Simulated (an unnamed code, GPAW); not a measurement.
## HfS2 (model structure): what the settings do to the optical spectrum

Settings are changed, step by step, from a base run on HfS2 (model structure). The cell was made here by substitution or stacking, whether or not such a phase is known. The cell is first relaxed with the unnamed code.

Program: GPAW 26.7.0. Level of theory: DFT, revPBE, plane-wave PAW (GPAW data sets), scalar-relativistic, RPA, optical limit. Results are calculated unless marked as measured.

This is a report of a sequence of runs, with most program output left out.

## 1. Starting point

The cell holds 3 atoms: 1 Hf and 2 S. Its edges and angles: a = 3.536 Å, b = 3.536 Å, c = 29.703 Å, α = 90.0°, β = 90.0°, γ = 120.0°. All Ti replaced by Hf in a single layer of TiS2. Vacuum lies along c. The height across the vacuum is the one that the program set for its solve, not the one typed.

## 2. Relaxation

The structure was built or cut out here, so it is relaxed before any spectrum is computed.

This step: DFT, revPBE, plane-wave PAW, default files, scalar-relativistic, relaxation (unnamed code).

input.yaml reads:

```yaml
crystal:
  lattice:
    - [3.53649189, 0.0, 0.0]
    - [-1.76824595, 3.06269182, 0.0]
    - [0.0, 0.0, 18.8475]
  atoms:
    - { symbol: Hf, position: [0.0, 0.0, 0.5] }
    - { symbol: S, position: [0.33333333, 0.66666667, 0.42170327] }
    - { symbol: S, position: [0.66666667, 0.33333333, 0.57829673] }
  periodic: [true, true, false]
kpoints:
  mp_grid: { grid: [7, 7, 1] }
scf:
  occupations: { method: fermi_dirac, width: 0.05 }
hamiltonian:
  xc: revpbe
output:
  forces: true
  stress: true
relax:
  f_tol: 0.02
  max_steps: 50
  cell: {}
```

Started as:

```sh
dft run input.yaml --threads 1 --pin off --max-ram 4096MiB --backend cpu --events-out ev --progress --plain --runs-dir out
```

Elapsed: 15 s, on 1 thread of Arm Neoverse V2, shared host; peak memory 0.48 GiB.

With the open boundary the program solves in a cell lengthened to 29.7 Å along the normal; volumes below are of that cell.

The steps of the relaxation:

```csv
step,energy less that of the first step (eV),largest force component (eV/Å),volume (Å³)
1,0.0000,0.4326,321.72
2,-0.1247,0.0840,348.92
3,-0.1249,0.0655,349.21
4,-0.1254,0.0003,348.45
5*,-0.1263,0.0009,348.45
```

Relaxation steps marked * repeat the geometry before them on a plane-wave basis chosen anew for their cell, so energy and pressure can jump there.

Forces are held to the 12 operations that the run works with; a distortion that breaks them can't arise in this run.

```csv
cell as run,before,after,change
a (Å),3.536,3.680,+4.1 %
b (Å),3.536,3.680,+4.1 %
```

The atoms that moved most (Å, along periodic axes as changes of fractional coordinates times the final cell, across vacuum about the mean position):

```
atom     dx     dy      dz  length
  S3  0.000  0.000  -0.029   0.029
  S2  0.000  0.000   0.029   0.029
```

Final coordinates:

```xyz
3
Lattice="3.6805 0.0000 0.0000 -1.8402 3.1874 0.0000 0.0000 0.0000 29.7028" Properties=species:S:1:pos:R:3
Hf    0.0000    0.0000    9.4238
S     0.0000    2.1249    7.9775
S     1.8402    1.0625   10.8700
```

The relaxation ends with a largest force component of 8.5e-4 eV/Å.

## 3. Ground state

First the ground state: is it a metal or has it a gap?

This step: DFT, revPBE, plane-wave PAW (GPAW data sets), scalar-relativistic, ground state (GPAW 26.7.0).

The cell differs from the one that the last finished run ended in (c 29.703 → 18.848 Å).

gs.py reads:

```python
from ase import Atoms
from ase.dft.bandgap import bandgap
from gpaw import GPAW, PW, FermiDirac

atoms = Atoms(['Hf', 'S', 'S'],
              cell=[[3.68047985, 0.00000000, 0.00000000],
                    [-1.84023993, 3.18738904, 0.00000000],
                    [0.00000000, 0.00000000, 18.84750000]],
              scaled_positions=[[1.00000000, 1.00000000, 0.50000000],
                                [0.33333333, 0.66666667, 0.42326695],
                                [0.66666667, 0.33333333, 0.57673305]],
              pbc=[True, True, False])
atoms.calc = GPAW(mode=PW(450), xc='revPBE', kpts={'size': (7, 7, 1), 'gamma': True},
                  occupations=FermiDirac(0.05), maxiter=150, txt='gs.txt')
print('energy (eV)', atoms.get_potential_energy())
print('Fermi level (eV)', atoms.calc.get_fermi_level())
print('valence electrons', atoms.calc.get_number_of_electrons())
print('gap (eV)', bandgap(atoms.calc, output=None)[0])
print('direct gap (eV)', bandgap(atoms.calc, direct=True, output=None)[0])
atoms.calc.write('gs.gpw')
```

Started as:

```sh
OMP_NUM_THREADS=1 python gs.py
```

This step gave:

* energy: -19.62 eV
* Fermi energy: -2.181 eV
* gap on the k-mesh: 1.453 eV
* direct gap on the mesh: 2.130 eV
* electrons: 24

There is a gap, 1.45 eV on this mesh (points off the mesh can give less), so no carriers' term is needed.

## 4. Bands for the response

At the fixed density, many empty bands are solved on the mesh of the response, since the spectrum sums over them.

This step: DFT, revPBE, plane-wave PAW (GPAW data sets), scalar-relativistic, bands at fixed density (GPAW 26.7.0).

nscf.py reads:

```python
from ase.dft.bandgap import bandgap
from gpaw import GPAW, FermiDirac

calc = GPAW('gs.gpw').fixed_density(kpts={'size': (18, 18, 1), 'gamma': True}, nbands=34, convergence={'bands': 28},
                                    occupations=FermiDirac(0.001), txt='nscf.txt')
print('gap (eV)', bandgap(calc, output=None)[0])
print('direct gap (eV)', bandgap(calc, direct=True, output=None)[0])
calc.write('full.gpw', mode='all')
```

Started as:

```sh
OMP_NUM_THREADS=1 python nscf.py
```

Numbers from this step:

* gap on the k-mesh: 1.422 eV

## 5. Dielectric function, RPA

Local fields let the induced charge screen the field inside the cell, which as a rule lowers ε, most along directions where the density is uneven.

This step: DFT, revPBE, plane-wave PAW (GPAW data sets), scalar-relativistic, RPA, optical limit (GPAW 26.7.0).

df.py reads:

```python
from gpaw.response.df import DielectricFunction

df = DielectricFunction('full.gpw', frequencies={'type': 'nonlinear', 'domega0': 0.03, 'omega2': 8},
                        ecut=50,
                        eta=0.1,
                        nbands=28,
                        truncation='2D',
                        txt='df.txt')
for direction in ['x', 'z']:
    df.get_polarizability(xc='RPA', direction=direction, filename=f'df_{direction}.csv')
```

Started as:

```sh
OMP_NUM_THREADS=1 python df.py
```

Read-outs, printed or worked out from the files:

```
static polarisability along x : 3.367 Å
strongest absorbance peak     : 6.203 eV
peak absorbance               : 14.27 %
```

Values under the direct gap are tails of Lorentzian lines. Table of absorbance of the free sheet, E ∥ x by photon energy; read off at these points:

| photon energy (eV) | absorbance of the free sheet, E ∥ x (%) |
| --- | --- |
| 0.000 | 0 |
| 0.250 | 0.00213 |
| 0.500 | 0.00894 |
| 0.750 | 0.0218 |
| 1.000 | 0.0441 |
| 1.250 | 0.0825 |
| 1.500 | 0.154 |
| 1.750 | 0.314 |
| 2.000 | 0.867 |
| 2.250 | 3.18 |
| 2.500 | 8.39 |
| 2.750 | 11.1 |
| 2.859 | 13.0 |
| 3.000 | 7.86 |
| 3.250 | 4.49 |
| 3.468 | 6.34 |
| 3.500 | 5.78 |
| 3.750 | 2.91 |
| 4.000 | 3.22 |
| 4.250 | 3.66 |
| 4.500 | 4.90 |
| 4.750 | 4.20 |
| 5.000 | 5.80 |
| 5.250 | 10.4 |
| 5.500 | 11.3 |
| 5.715 | 11.5 |
| 5.750 | 11.3 |
| 6.000 | 12.7 |
| 6.250 | 14.0 |
| 6.500 | 12.8 |
| 6.750 | 12.4 |
| 7.000 | 13.1 |
| 7.041 | 13.2 |
| 7.250 | 11.7 |
| 7.500 | 9.10 |
| 7.750 | 9.47 |

The most distinct maxima of the absorbance of the free sheet, E ∥ x lie at 2.86, 3.47 and 6.23 eV, the highest at 6.23 eV. 

## 6. Broadening, 0.3 eV

Only the lines' width or shape changes, not the transitions.

Changes to df.py since step 5:

```diff
@@ -4,3 +4,3 @@
                         ecut=50,
-                        eta=0.1,
+                        eta=0.3,
                         nbands=28,
@@ -8,3 +8,3 @@
                         txt='df.txt')
-for direction in ['x', 'z']:
+for direction in ['x']:
     df.get_polarizability(xc='RPA', direction=direction, filename=f'df_{direction}.csv')
```

Started as:

```sh
OMP_NUM_THREADS=1 python df.py
```

This step gave:

```
static polarisability along x : 3.346 Å
strongest absorbance peak     : 6.255 eV
peak absorbance               : 12.16 %
```

The runs together. The absorbance of the free sheet by photon energy; read off at these points:

```csv
photon energy (eV),base run (%),"broadening, 0.3 eV (%)"
0.000,0,0
0.250,0.00213,0.00628
0.500,0.00894,0.0262
0.750,0.0218,0.0638
1.000,0.0441,0.128
1.250,0.0825,0.236
1.500,0.154,0.431
1.750,0.314,0.818
2.000,0.867,1.69
2.250,3.18,3.50
2.500,8.39,6.22
2.750,11.1,8.05
2.819,12.5,8.17
2.859,13.0,8.11
3.000,7.86,7.27
3.250,4.49,5.64
3.468,6.34,5.10
3.500,5.78,4.99
3.750,2.91,4.11
4.000,3.22,3.96
4.250,3.66,4.25
4.500,4.90,4.81
4.750,4.20,5.34
5.000,5.80,6.64
5.250,10.4,8.72
5.500,11.3,9.98
5.715,11.5,10.5
5.750,11.3,10.6
6.000,12.7,11.5
6.250,14.0,12.2
6.282,13.7,12.2
6.500,12.8,11.9
6.750,12.4,11.8
7.000,13.1,11.8
7.041,13.2,11.7
7.250,11.7,10.9
7.500,9.10,9.83
7.750,9.47,9.45
```

The static polarisability goes from 3.37 to 3.35 Å and the strongest peak goes from 6.20 to 6.26 eV.

## 7. Tetrahedron sum

Tetrahedron integration interpolates energies linearly between mesh points.

Changes to df.py since step 6:

```diff
@@ -4,5 +4,6 @@
                         ecut=50,
-                        eta=0.3,
+                        eta=0.1,
                         nbands=28,
                         truncation='2D',
+                        integrationmode='tetrahedron integration',
                         txt='df.txt')
```

Started as:

```sh
OMP_NUM_THREADS=1 python df.py
```

Numbers from this step:

```
static polarisability along x : 3.279 Å
strongest absorbance peak     : 6.246 eV
peak absorbance               : 14.74 %
```

The tetrahedron sum gives smoother curves; where it departs from the point sum, at least one of the two isn't converged on this mesh.

The runs together. The absorbance of the free sheet by photon energy; read off at these points:

| photon energy (eV) | base run (%) | tetrahedron sum (%) |
| --- | --- | --- |
| 0.000 | 0 | 0 |
| 0.250 | 0.00213 | 0.00194 |
| 0.500 | 0.00894 | 0.00809 |
| 0.750 | 0.0218 | 0.0196 |
| 1.000 | 0.0441 | 0.0391 |
| 1.250 | 0.0825 | 0.0719 |
| 1.500 | 0.154 | 0.130 |
| 1.750 | 0.314 | 0.246 |
| 2.000 | 0.867 | 0.541 |
| 2.250 | 3.18 | 1.91 |
| 2.500 | 8.39 | 6.69 |
| 2.750 | 11.1 | 12.5 |
| 2.859 | 13.0 | 11.3 |
| 3.000 | 7.86 | 8.65 |
| 3.250 | 4.49 | 6.47 |
| 3.468 | 6.34 | 5.01 |
| 3.500 | 5.78 | 4.83 |
| 3.750 | 2.91 | 3.93 |
| 4.000 | 3.22 | 3.58 |
| 4.250 | 3.66 | 3.69 |
| 4.500 | 4.90 | 4.44 |
| 4.750 | 4.20 | 4.01 |
| 5.000 | 5.80 | 5.76 |
| 5.250 | 10.4 | 9.62 |
| 5.500 | 11.3 | 10.8 |
| 5.715 | 11.5 | 10.7 |
| 5.750 | 11.3 | 10.8 |
| 6.000 | 12.7 | 12.6 |
| 6.250 | 14.0 | 14.7 |
| 6.500 | 12.8 | 12.4 |
| 6.750 | 12.4 | 12.5 |
| 7.000 | 13.1 | 13.4 |
| 7.041 | 13.2 | 13.3 |
| 7.250 | 11.7 | 11.3 |
| 7.500 | 9.10 | 8.75 |
| 7.750 | 9.47 | 9.35 |

The static polarisability goes from 3.37 to 3.28 Å and the strongest peak goes from 6.20 to 6.25 eV.

## 8. Another setting tried

In this try the input is made faulty on purpose, to show what that does.

Changes to df.py since step 7:

```diff
@@ -5,5 +5,4 @@
                         eta=0.1,
-                        nbands=28,
+                        nbands=88,
                         truncation='2D',
-                        integrationmode='tetrahedron integration',
                         txt='df.txt')
```

Started as:

```sh
OMP_NUM_THREADS=1 python df.py
```

The run ended with an error.

The fault put into the input: more bands than the ground-state file holds.

The cure is to go back to the base run's input.

## 9. Local-field cutoff, 20 eV

Local fields come from the short-wavelength part of the response; the cutoff sets how many plane waves describe it.

df.py reads:

```python
from gpaw.response.df import DielectricFunction

df = DielectricFunction('full.gpw', frequencies={'type': 'nonlinear', 'domega0': 0.03, 'omega2': 8},
                        ecut=20,
                        eta=0.1,
                        nbands=28,
                        truncation='2D',
                        txt='df.txt')
for direction in ['z']:
    df.get_polarizability(xc='RPA', direction=direction, filename=f'df_{direction}.csv')
```

Started as:

```sh
OMP_NUM_THREADS=1 python df.py
```

The local-field cutoff is low, so local fields may not be converged.

The runs together. Im polarisability per area against photon energy; read off at these points:

| photon energy (eV) | base run (Å) | local-field cutoff, 20 eV (Å) |
| --- | --- | --- |
| 0.000 | 0 | 0 |
| 0.250 | 7.3e-5 | 7.4e-5 |
| 0.500 | 1.5e-4 | 1.5e-4 |
| 0.750 | 2.2e-4 | 2.3e-4 |
| 1.000 | 3.0e-4 | 3.1e-4 |
| 1.250 | 3.9e-4 | 4.0e-4 |
| 1.500 | 4.8e-4 | 5.0e-4 |
| 1.750 | 6.0e-4 | 6.2e-4 |
| 2.000 | 7.4e-4 | 7.9e-4 |
| 2.250 | 0.00103 | 0.00113 |
| 2.500 | 0.00186 | 0.00228 |
| 2.750 | 0.00354 | 0.00468 |
| 3.000 | 0.00407 | 0.00529 |
| 3.250 | 0.00392 | 0.00484 |
| 3.500 | 0.00531 | 0.00650 |
| 3.750 | 0.0111 | 0.0133 |
| 4.000 | 0.0151 | 0.0167 |
| 4.250 | 0.0152 | 0.0162 |
| 4.290 | 0.0159 | 0.0168 |
| 4.500 | 0.0113 | 0.0115 |
| 4.750 | 0.0108 | 0.0106 |
| 5.000 | 0.00814 | 0.00814 |
| 5.250 | 0.0117 | 0.0117 |
| 5.500 | 0.0162 | 0.0154 |
| 5.750 | 0.0176 | 0.0163 |
| 6.000 | 0.0282 | 0.0272 |
| 6.250 | 0.0573 | 0.0529 |
| 6.441 | 0.0686 | 0.0622 |
| 6.500 | 0.0666 | 0.0592 |
| 6.710 | 0.0613 | 0.0554 |
| 6.750 | 0.0611 | 0.0549 |
| 7.000 | 0.0417 | 0.0381 |
| 7.250 | 0.0390 | 0.0348 |
| 7.500 | 0.0368 | 0.0359 |
| 7.612 | 0.0445 | 0.0429 |
| 7.750 | 0.0415 | 0.0400 |

## 10. The ladder

Missteps, static runs and runs along another axis are left out of this table.

The runs compared:

```
no.                       run  static polarisability along x (Å)  strongest absorbance peak (eV)
  1  dielectric function, RPA                              3.367                           6.203
  2        broadening, 0.3 eV                              3.346                           6.255
  3           tetrahedron sum                              3.279                           6.246
```

## 11. What came out

* static polarisability along x: 3.37 Å
* strongest absorbance peak: 6.20 eV
* peak absorbance: 14.3 %

In words: The static polarisability, missteps apart, moves most in “tetrahedron sum” (-3 %). It changes by under 1 % in “broadening, 0.3 eV”. In the base run the highest peak of the absorbance is 14.3 % of normally incident light, at 6.20 eV (E ∥ x, up to 8 eV). Across the runs of step 10 the static polarisability along x runs from 3.28 Å (tetrahedron sum) to 3.37 Å (dielectric function, RPA). Excitons and phonon-assisted transitions are missing; revPBE gaps are as a rule too small, which pulls the onset down and the polarisability up. Spin-orbit coupling is left out although heavy atoms are present. The sum runs over mesh points, so small or evenly spaced maxima can still be ripples of the mesh. The curves end at 8 eV, about where the summed bands run out. GPAW gives the polarisability directly, with the Coulomb interaction cut off across the sheet. In this version of GPAW the matrix elements of the optical limit are incomplete, which can lower ε − 1 by up to a tenth where first-row anions or d states rule, and shift it by more in d metals.

[Machine, clock and banner lines and Python warnings are left out of the logs.]

[Logs are printed without paths, hosts, clocks, repeated set-up lines and the standing remarks that a program may print on its own settings, such as how far it seeks lower states.]

[Hosts, paths, dates, database ids (printed as entryN), source tags and the programs' standing remarks are cut or masked in the printed files.]
